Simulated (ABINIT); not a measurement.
Two runs on SiO2 (P2_1).

The structure is monoclinic, space group P2_1 (No. 4). The conventional cell has a = 4.931 Å, b = 8.180 Å, c = 5.005 Å, α = 90.00°, β = 118.37°, γ = 90.00°. Nearest to Si lie 4 O at 1.60 to 1.61 Å. Nearest to Si lie 4 O at 1.60 to 1.62 Å. O has 2 Si at 1.61 to 1.62 Å nearest. Nearest to O lie 2 Si at 1.60 Å. Nearest to O lie 2 Si at 1.61 Å. O has 2 Si at 1.61 Å nearest. Farther neighbours and most contacts between anions are not listed.

```xyz
12
Lattice="4.9308 0.0000 0.0000 0.0000 8.1797 0.0000 -2.3780 0.0000 4.4040" Properties=species:S:1:pos:R:3 pbc="T T T"
Si    2.0360    7.6708    1.5392
Si    2.9489    4.6106    1.3486
Si    0.5168    3.5809    2.8649
Si   -0.3962    0.5207    3.0554
O     0.8211    7.7402    2.5993
O     2.4730    6.1404    1.3628
O    -0.7321    4.4613    2.3522
O     1.0352    4.1822    4.2694
O     1.7316    3.6503    1.8047
O     0.0798    2.0506    3.0412
O     3.2849    0.3715    2.0518
O     1.5175    0.0923    0.1346
```

The cell and positions are those that the Materials Project relaxed with its own functionals (PBE, PBE+U or r2SCAN), kept fixed.

The first (ABINIT, G0W0 on LDA, norm-conserving files, 2×1×2 mesh, 309 bands, screening to 106.1 eV, Godby-Needs plasmon pole) moved the gap on the mesh from 5.55 eV to 8.55 eV.

**Question.** What gap does the second give (ABINIT, G0W0 on LDA, norm-conserving files, 2×1×2 mesh, 309 bands, screening to 106.1 eV, contour deformation)?

8.56 eV, that is +0.01 eV from the first. These two treatments agree here; that need not hold for other pole counts or grids.

The 2×1×2 mesh is coarse for this cell, which bears on the long-range parts of exchange and screening.

Wall times in the study that this comes from, which may hold more runs than are used here (ABINIT, LDA, SiO2, 12 atoms, cutoff 36 Ha), on shared hosts:

| run | k-mesh | bands | screening cutoff | frequencies | hardware | wall time |
| --- | --- | --- | --- | --- | --- | --- |
| SCF | 4×2×4 | – | – | – | 8 MPI ranks of Arm Neoverse V2 | 98 s |
| states at fixed density | 2×1×2 | 339 | – | – | 4 MPI ranks × 2 threads of Arm Neoverse V2 | 2.8 min |
| screening | 2×1×2 | 309 | 3.9 Ha | plasmon pole | 8 MPI ranks of Arm Neoverse V2 | 1.8 min |
| G0W0 self-energy | 2×1×2 | 309 | 3.9 Ha | plasmon pole | 8 MPI ranks of Arm Neoverse V2 | 2.4 min |
| screening | 2×1×2 | 309 | 3.9 Ha | – | 8 MPI ranks of Arm Neoverse V2 | 2 min |
| G0W0 self-energy | 2×1×2 | 309 | 3.9 Ha | contour deformation | 8 MPI ranks of Arm Neoverse V2 | 1.8 min |

Each time is that of one step. Some steps read the files of earlier runs, which need not all be listed here.

[Paths, hosts, dates, memory and timing lines, banners, echoed tables and standing remarks are left out of the program output.]

[Logs are printed without paths, hosts, clocks, repeated set-up lines and the standing remarks that a program may print on its own settings, such as how far it seeks lower states.]

[Runs of the session that timed out or met a known fault of the program may be left out.]

[Hosts, paths, dates, database ids (printed as entryN), source tags and the programs' standing remarks are cut or masked in the printed files.]

[G0W0 gaps are taken among the corrected bands and points alone; a level outside them can change the order at an edge.]

[Where the unnamed code stands beside ABINIT at settings called matched, ABINIT's density can come from a denser mesh and the files from another edition; pairs whose starting gaps differed by over 0.03 eV were left out, so agreement reads better than it is.]
